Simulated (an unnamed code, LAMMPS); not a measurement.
# A ladder of settings on glassy 96GeO2-4CaO (mol %) (71 atoms)

One fixed geometry of glassy 96GeO2-4CaO (mol %) (71 atoms) is solved on a ladder of settings. A setting counts as converged where the r.m.s. difference of forces stays under 1 % of the r.m.s. force.

Method: Kohn-Sham DFT, PBE, PAW (set soft_2), plane waves, in the unnamed code.

## 1. The structure

The cell holds 71 atoms: 23 Ge, 1 Ca and 47 O. Its edges and angles: a = 10.460 Å, b = 10.460 Å, c = 10.460 Å, α = 90.0°, β = 90.0°, γ = 90.0°. 71 atoms (23 Ge, 1 Ca, 47 O) placed at random at 3.67 g/cm³, melted at 4000 K for 10 ps at fixed volume with the Morse and Coulomb pair potential with partial charges (Pedone, Malavasi, Menziani, Cormack and Segre, J. Phys. Chem. B 110, 11780 (2006)). Quenched from 2500 K to 300 K at 500 K/ps and fixed volume, held 10 ps at zero pressure.

Before any run, some limits are plain. The quench rate of 500 K/ps is many orders above laboratory rates, so the cell is likely richer in defects and strain than a real sample. The network of bonds at the start is that of the classical potential that made the cell, and needn't be the one that DFT or experiment would give. Only the Γ point is sampled in the main run, in a cell whose shortest periodic width is 10 Å.

## 2. Making the structure

A classical potential makes the cell.

This step: classical MD, Morse and Coulomb pair potential with partial charges (Pedone, Malavasi, Menziani, Cormack and Segre, J. Phys. Chem. B 110, 11780 (2006)) (LAMMPS 22 Jul 2025 - Update 4).

File in.lmp:

```
# melt-quench of Ge23Ca1O47
units metal
atom_style charge
boundary p p p
region box block 0 10.3670 0 10.3670 0 10.3670
create_box 3 box
mass 1 72.6300   # Ge
mass 2 40.0780   # Ca
mass 3 15.9990   # O
create_atoms 1 random 23 10907 NULL overlap 1.5 maxtry 2000
create_atoms 2 random 1 10914 NULL overlap 1.5 maxtry 2000
create_atoms 3 random 47 10921 NULL overlap 1.5 maxtry 2000
pair_style hybrid/overlay pedone 5.5 coul/long 8.0
pair_coeff * * coul/long
pair_coeff 1 3 pedone 0.158118 2.294230 2.261313 5   # Ge-O
pair_coeff 2 3 pedone 0.030211 2.241334 2.923245 5   # Ca-O
pair_coeff 3 3 pedone 0.042395 1.379316 3.618701 22   # O-O
set type 1 charge 2.4
set type 2 charge 1.2
set type 3 charge -1.2
kspace_style pppm 1.0e-4
neigh_modify delay 0 every 1 check yes
thermo_style custom step time temp pe press density
thermo_modify norm yes
timestep 0.002
thermo 100
min_style cg
minimize 1e-4 1e-4 200 2000
reset_timestep 0
velocity all create 4000 10908 mom yes dist gaussian
fix lim all nve/limit 0.05
fix lan all langevin 4000 4000 0.2 10909 zero yes
thermo 500
run 1000 post no
# [... 19 lines left out ...]
fix md all nvt temp 2500 300 0.2
run 2200 post no
unfix md
thermo 1666
fix md all npt temp 300 300 0.2 iso 0 0 2
run 5000 post no
unfix md
write_dump all custom glass.dump id type xs ys zs modify sort id
```

Launch:

```console
lmp -in in.lmp -log none -nocite
```

Numbers of over 12 decimals in the logs are rounded to 6 here.

Log:

```text
LAMMPS (22 Jul 2025 - Update 4)
Created orthogonal box = (0 0 0) to (10.367 10.367 10.367)
Created 23 atoms
Created 1 atoms
Created 47 atoms
PPPM initialization ...
  G vector (1/distance) = 0.38699693
  grid = 12 12 12
  estimated relative force accuracy = 4.9263844e-05
   Step          Time           Temp          PotEng         Press         Density
         0   0              0             -4.3097471      439975.64      3.6700308
        98   0.196          0             -16.105492     -9753.6938      3.6700308
Minimization stats:
  Stopping criterion = energy tolerance
  Energy initial, next-to-last, final =
     -4.30974709674519  -16.1041664398941  -16.1054918036495
  Force two-norm initial, final = 236.86688 1.5294573
  Iterations, force evaluations = 98 127
   Step          Time           Temp          PotEng         Press         Density
[... 12 lines left out ...]
[... 1 line left out ...]
   Step          Time           Temp          PotEng         Press         Density
[... 5 lines left out ...]
   Step          Time           Temp          PotEng         Press         Density
[... 6 lines left out ...]
== T2500: mean square displacement over the hold 5.51 A^2
   Step          Time           Temp          PotEng         Press         Density
[... 12 lines left out ...]
   Step          Time           Temp          PotEng         Press         Density
[... 1 line left out ...]
     18326   36.652         362.87242     -16.229589     -3596.0794      3.601235
     19992   39.984         326.66851     -16.237525     -7544.9329      3.579861
     21658   43.316         291.17409     -16.243544      1412.4387      3.6089655
     23200   46.4           276.02325     -16.233689     -3847.634       3.5727051
```

## 3. Plane-wave single point

This run is the reference for what follows, at a cutoff of 420 eV.

File input.yaml:

```yaml
crystal:
  lattice:
    - [10.4603, 0.0, 0.0]
    - [0.0, 10.4603, 0.0]
    - [0.0, 0.0, 10.4603]
  atoms:
    - { symbol: Ge, position: [0.54311, 0.58149, 0.67027] }
    - { symbol: Ge, position: [0.39802, 0.53666, 0.38632] }
    - { symbol: Ge, position: [0.08729, 0.19998, 0.13171] }
    - { symbol: Ge, position: [0.77224, 0.09098, 0.42404] }
    - { symbol: Ge, position: [0.54998, 0.10895, 0.19487] }
    - { symbol: Ge, position: [0.98589, 0.81297, 0.76214] }
    - { symbol: Ge, position: [0.2109, 0.44604, 0.97711] }
    - { symbol: Ge, position: [0.38192, 0.32164, 0.76728] }
    - { symbol: Ge, position: [0.1301, 0.74995, 0.03668] }
    - { symbol: Ge, position: [0.41706, 0.87044, 0.72968] }
    - { symbol: Ge, position: [0.91619, 0.58849, 0.20168] }
    - { symbol: Ge, position: [0.33883, 0.05522, 0.9796] }
    - { symbol: Ge, position: [0.49447, 0.40186, 0.13068] }
    - { symbol: Ge, position: [0.79971, 0.07086, 0.02704] }
    - { symbol: Ge, position: [0.28879, 0.94697, 0.43637] }
    - { symbol: Ge, position: [0.72073, 0.01015, 0.73278] }
    - { symbol: Ge, position: [0.39238, 0.78933, 0.19672] }
    - { symbol: Ge, position: [0.69193, 0.75715, 0.08702] }
    - { symbol: Ge, position: [0.24762, 0.2614, 0.4724] }
    - { symbol: Ge, position: [0.8625, 0.60575, 0.58175] }
    - { symbol: Ge, position: [0.75256, 0.49475, 0.95092] }
    - { symbol: Ge, position: [0.97028, 0.34678, 0.40426] }
    - { symbol: Ge, position: [0.99591, 0.85947, 0.46247] }
    - { symbol: Ca, position: [0.01148, 0.39475, 0.72119] }
    - { symbol: O, position: [0.16586, 0.60011, 0.97512] }
    - { symbol: O, position: [0.75179, 0.91105, 0.05957] }
    - { symbol: O, position: [0.34774, 0.94485, 0.85586] }
    - { symbol: O, position: [0.89967, 0.457, 0.53656] }
    - { symbol: O, position: [0.09119, 0.29661, 0.52754] }
    - { symbol: O, position: [0.45522, 0.02162, 0.09011] }
    - { symbol: O, position: [0.39062, 0.20144, 0.88714] }
    - { symbol: O, position: [0.46148, 0.57031, 0.52862] }
    - { symbol: O, position: [0.74054, 0.0808, 0.58502] }
    - { symbol: O, position: [0.78306, 0.08666, 0.85962] }
    - { symbol: O, position: [0.10696, 0.34372, 0.04713] }
    - { symbol: O, position: [0.34509, 0.6635, 0.30453] }
    - { symbol: O, position: [0.4954, 0.43343, 0.7438] }
    - { symbol: O, position: [0.35808, 0.89375, 0.57998] }
    - { symbol: O, position: [0.6755, 0.15448, 0.08757] }
    - { symbol: O, position: [0.04894, 0.81948, 0.90825] }
    - { symbol: O, position: [0.14147, 0.88495, 0.40186] }
    - { symbol: O, position: [0.39698, 0.90992, 0.31887] }
    - { symbol: O, position: [0.70082, 0.65614, 0.95849] }
    - { symbol: O, position: [0.27201, 0.80894, 0.093] }
    - { symbol: O, position: [0.83165, 0.87869, 0.74316] }
    - { symbol: O, position: [0.56782, 0.94129, 0.74355] }
    - { symbol: O, position: [0.84829, 0.23491, 0.39649] }
    - { symbol: O, position: [0.51002, 0.4899, 0.27354] }
    - { symbol: O, position: [0.92486, 0.71502, 0.47588] }
    - { symbol: O, position: [0.35287, 0.44487, 0.05592] }
    - { symbol: O, position: [0.23978, 0.40447, 0.81381] }
    - { symbol: O, position: [0.47697, 0.25124, 0.1966] }
    - { symbol: O, position: [0.0788, 0.25584, 0.28562] }
    - { symbol: O, position: [0.46272, 0.70879, 0.7387] }
    - { symbol: O, position: [0.29522, 0.41008, 0.41407] }
    - { symbol: O, position: [0.61926, 0.42559, 0.02714] }
    - { symbol: O, position: [0.82316, 0.43571, 0.821] }
    - { symbol: O, position: [0.33559, 0.26107, 0.62081] }
    - { symbol: O, position: [0.27338, 0.11272, 0.41859] }
    - { symbol: O, position: [0.53126, 0.75589, 0.13245] }
    - { symbol: O, position: [0.04206, 0.88768, 0.62324] }
    - { symbol: O, position: [0.70274, 0.61146, 0.63326] }
    - { symbol: O, position: [0.64014, 0.07454, 0.33163] }
    - { symbol: O, position: [0.03428, 0.70822, 0.16142] }
    - { symbol: O, position: [0.94329, 0.12143, 0.09381] }
    - { symbol: O, position: [0.87284, 0.51238, 0.06804] }
    - { symbol: O, position: [0.95804, 0.4749, 0.30069] }
    - { symbol: O, position: [0.78389, 0.6902, 0.20373] }
    - { symbol: O, position: [0.20825, 0.11248, 0.05759] }
    - { symbol: O, position: [0.97023, 0.65444, 0.71274] }
    - { symbol: O, position: [0.87506, 0.96123, 0.41186] }
kpoints:
  mp_grid: { grid: [1, 1, 1] }
hamiltonian:
  xc: pbe
scf:
  occupations: { method: fixed }
output:
  forces: true
  stress: true
  populations: true
  dos:
    method: { smearing: { sigma: 0.15 } }
    de: 0.1
    projected: { site_lists: { Ca: [Ca], Ge: [Ge], O: [O] } }
  eigenvalues: true
  write_density: true
  write_potential: true
  volumetric_format: npy
  elf: true
```

Launch:

```console
dft run input.yaml --threads 4 --pin off --max-ram 8192MiB --backend cpu --events-out ev --progress --plain --runs-dir out
```

Log:

```text
Engine: dft, x86_64-unknown-linux-gnu
Pseudopotentials: kind: paw
Pseudopotential: Ge, paw, valence charge 14, recommended cutoff 420 eV (normal), Ge.paw
Pseudopotential: Ca, paw, valence charge 10, recommended cutoff 420 eV (normal), Ca.paw
Pseudopotential: O, paw, valence charge 6, recommended cutoff 420 eV (normal), O.paw
Functional definition: PBE
  parameter kappa = 0.804
  parameter beta = 0.066725
  exchange = pbe_x(kappa = kappa, mu = beta*pi^2/3)
  correlation = pbe_c(beta = beta)
Crystal: 71 atoms, lattice volume = 1144.544 Å³
Basis set: ecut = 420 eV, 22335 PW (Γ), exchange–correlation on 144×144×144 points (8 copies of the dense FFT grid, shifted against one another)
Bands: 378, of which v1, the nominal top of the filled ones, is band 307 counted from 1 (306 counted from 0)
Symmetry: 1 space group operations
Space group: P1 (ITA 1), of the structure as read, at distance tolerance 1.0e-4 Å
k-points: 1
Non-local potential: Ge, projectors of the file, l = 0: 2, l = 1: 2, l = 2: 3, l = 3: 1
Non-local potential: Ca, projectors of the file, l = 0: 3, l = 1: 2, l = 2: 2
Non-local potential: O, projectors of the file, l = 0: 2, l = 1: 2, l = 2: 1
PAW form: soft (Blöchl's): semilocal exchange-correlation on the pseudo side does not see the compensation charge
PAW one-centre angular grid: Ge, 590 points (default); XC on 64 Gauss nodes
PAW one-centre angular grid: Ca, 110 points (default); XC on 64 Gauss nodes
PAW one-centre angular grid: O, 110 points (default); XC on 64 Gauss nodes
Initial density: superposition of atomic densities (neutral atoms: chi_scale 0, normalization atom), corrected by the library's trained network
Initial wavefunctions: pseudopotential atomic-orbital guess
Functional: x = pbe(κ = 0.804, μ = 0.219515), c = pbe(β = 0.066725)
SCF iter   1: F=—  HF=-127255.403433 eV  |F-HF|=—  |Δ(HF+E_count)|=         —  Δρ=3.03e-3  dr2=9.57e-2  ethr=1.77e-3  ⟨swp⟩=5.0  Hψ=1250  notcnv=0  defer=68
preconditioner: auto → Resta (q_TF=auto, 2.459 Å⁻¹)  ε∞=2.7  [insulator: Δε(μ)=1.687 eV  Ē_g=20.838 eV  n_scr=256 (ndim 8)  ℏωp=27.2 eV  f_vac=0.288  ε∞_Penn≈2.7]
SCF iter   2: F=—  HF=-127255.403350 eV  |F-HF|=—  |Δ(HF+E_count)|=   8.27e-5  Δρ=1.58e-3  dr2=1.87e-2  ethr=1.56e-5  ⟨swp⟩=2.0  Hψ=625  notcnv=0  defer=69
SCF iter   3: F=—  HF=-127255.404670 eV  |F-HF|=—  |Δ(HF+E_count)|=   1.32e-3  Δρ=6.47e-4  dr2=5.23e-3  ethr=3.04e-6  ⟨swp⟩=2.0  Hψ=461  notcnv=0  defer=69
SCF iter   4: F=—  HF=-127255.405107 eV  |F-HF|=—  |Δ(HF+E_count)|=   4.37e-4  Δρ=2.02e-4  dr2=5.18e-4  ethr=8.51e-7  ⟨swp⟩=2.0  Hψ=513  notcnv=0  defer=69
SCF iter   5: F=—  HF=-127255.405130 eV  |F-HF|=—  |Δ(HF+E_count)|=   2.27e-5  Δρ=1.16e-4  dr2=1.60e-4  ethr=8.44e-8  ⟨swp⟩=2.0  Hψ=511  notcnv=0  defer=67
SCF iter   6: F=—  HF=-127255.405140 eV  |F-HF|=—  |Δ(HF+E_count)|=   1.03e-5  Δρ=3.32e-5  dr2=1.26e-5  ethr=2.61e-8  ⟨swp⟩=2.0  Hψ=459  notcnv=0  defer=63
SCF iter   7: F=—  HF=-127255.406377 eV  |F-HF|=—  |Δ(HF+E_count)|=   1.24e-3  Δρ=1.96e-5  dr2=3.82e-6  ethr=2.05e-9  ⟨swp⟩=2.0  Hψ=685  notcnv=0  defer=63
SCF iter   8: F=—  HF=-127255.406378 eV  |F-HF|=—  |Δ(HF+E_count)|=   1.41e-7  Δρ=5.03e-6  dr2=2.90e-7  ethr=6.23e-10  ⟨swp⟩=2.0  Hψ=483  notcnv=0  defer=63
SCF iter   9: F=-127255.406378 eV  HF=-127255.406378 eV  |F-HF|=3.55e-8  |Δ(HF+E_count)|=   1.07e-7  Δρ=2.54e-6  dr2=6.85e-8  ethr=1.63e-11  ⟨swp⟩=19.0  Hψ=3288  notcnv=0
SCF 1 converged in 9 iterations: F = -127255.406378 eV  dr2 = 6.85e-8
  greatest PAW one-centre occupation: 0.999 electrons in one spin orbital (limit 2), on the Ge atom at site 21 (counted from 0), in its partial waves of l = 2
WARN: The input density's exchange-correlation potential varies sharply where the density is thin. Do not read a vacuum level from v_tot or v_xc, or from such a field of the output density. On a cell that repeats whose density bears no net charge and no dipole along the vacuum's axis use v_es (v_loc + v_h of the components); [...]
SCF converged after 9 iterations
Free energy (F): -127255.406378 eV
Harris-Foulkes:  -127255.406378 eV  (|F-HF|=3.55e-8)
Internal energy: -127255.406378 eV  (E = F + TS)
E sigma→0 (E₀):  -127255.406378 eV
Fermi energy:    3.181340 eV
--- Per-component energies (eV) ---
  E_band       = -6481.685234
  E_kinetic    = 11112.524253
  E_local      = -98929.272322  (includes V_loc(G=0)·N_el)
  E_nonlocal   = 12149.668403
  E_hartree    = 42224.518698
  E_xc         = -5294.576458
  E_vxc        = -6025.612483  (∫ρ·V_xc dr)
  E_paw        = -54937.898496  (= ΣΔE_a)
  E_vpaw       = -9238.160421  (= ΣTr[D̂ρ^β])
  E_aug_tail   = 0.125726  (compensation charges beyond the density's cutoff)
  E_ewald      = -33580.496181
  E_smearing   = -0.000000  (= −TS)
  E_closure    = -0.000000  (closes the sum)
  Σ components = -127255.406378   (vs F -127255.406378, Δ=0.00e0)
--- Forces (eV/Å), atoms counted from 1 ---
  atom   1  Ge    -0.32843602    -0.65130770    -0.17288513
  atom   2  Ge     0.81010383    -1.83666450    -1.11115529
  atom   3  Ge    -0.85193686     0.90255921    -0.53063678
  atom   4  Ge     1.57266255    -0.09543348     0.81770861
  atom   5  Ge     2.74491773     0.18161121    -1.03785994
  atom   6  Ge    -2.79154830     0.73167651    -3.02942122
  atom   7  Ge     1.34058244    -0.53527412    -0.29055038
  atom   8  Ge    -1.69927767    -1.72471661     0.37635243
  atom   9  Ge    -0.79004922    -2.15612623    -0.34534842
  atom  10  Ge     2.90512208    -0.45704208    -0.53638607
  atom  11  Ge    -0.60777846     3.27053279    -2.33449413
  atom  12  Ge     1.36512020     2.55788692    -2.34709182
  atom  13  Ge     0.38758817     0.96113930     0.47805803
  atom  14  Ge    -0.36107509    -1.51463156    -0.74557763
[...]
atom  70  O     -0.26164734    -2.55974622    -0.09347758
  atom  71  O      0.48186518    -0.42186550    -1.23542266
  max |Σ_I F_I| component: 7.27e-5 eV/Å
--- Stress (GPa, compression-positive) ---
        5.071554      -1.397154      -0.107350
       -1.397154       5.744603       1.087710
       -0.107350       1.087710       5.660836
  P = ⅓ Tr σ = 5.4923 GPa (54.923 kbar)
--- Band table (eV) ---
  k-point 0: bands = ["-36.3314", "-21.8581", "-21.7817", "-21.7288", [... 362 levels ...], "12.2695", "12.3163", "12.3675", "12.3977", "12.4818", "12.5253", "12.5491", "12.6299", "12.6762", "12.7147", "12.7233", "12.7794"]
--- Löwdin populations: 71 sites ---
  site symbol       q [e]
     0     Ge     12.3314
     1     Ge     12.3279
     2     Ge     12.3586
[...]
70      O      6.7725
  spilling = 0.005392 (of n_electrons = 614.000000)
```

Run time: 13 s. Hardware: 4 threads of Intel Xeon 6975P-C (Granite Rapids), shared host; peak memory 1.6 GiB.

The program notes that the exchange-correlation potential is rough where the density is thin.

Numbers from this run:

| Item | Value |
| --- | --- |
| free energy | -127255.4064 eV |
| free energy per atom | -1792.3297 eV/atom |
| SCF cycles | 9 |
| pressure | 5.492 GPa |
| r.m.s. force component | 1.289 eV/Å |
| longest force | 4.452 eV/Å |
| Fermi energy | 3.181 eV |
| gap (highest filled to lowest empty level) | 1.614 eV |
| spilling of the projection | 0.005392 |

The r.m.s. force component of 1.3 eV/Å and the pressure of 5.5 GPa set the scale for the differences below.

(Continued in part 2 of 4.)

[Logs are printed without paths, hosts, clocks, repeated set-up lines and the standing remarks that a program may print on its own settings, such as how far it seeks lower states.]

[Hosts, paths, dates, database ids (printed as entryN), source tags and the programs' standing remarks are cut or masked in the printed files.]
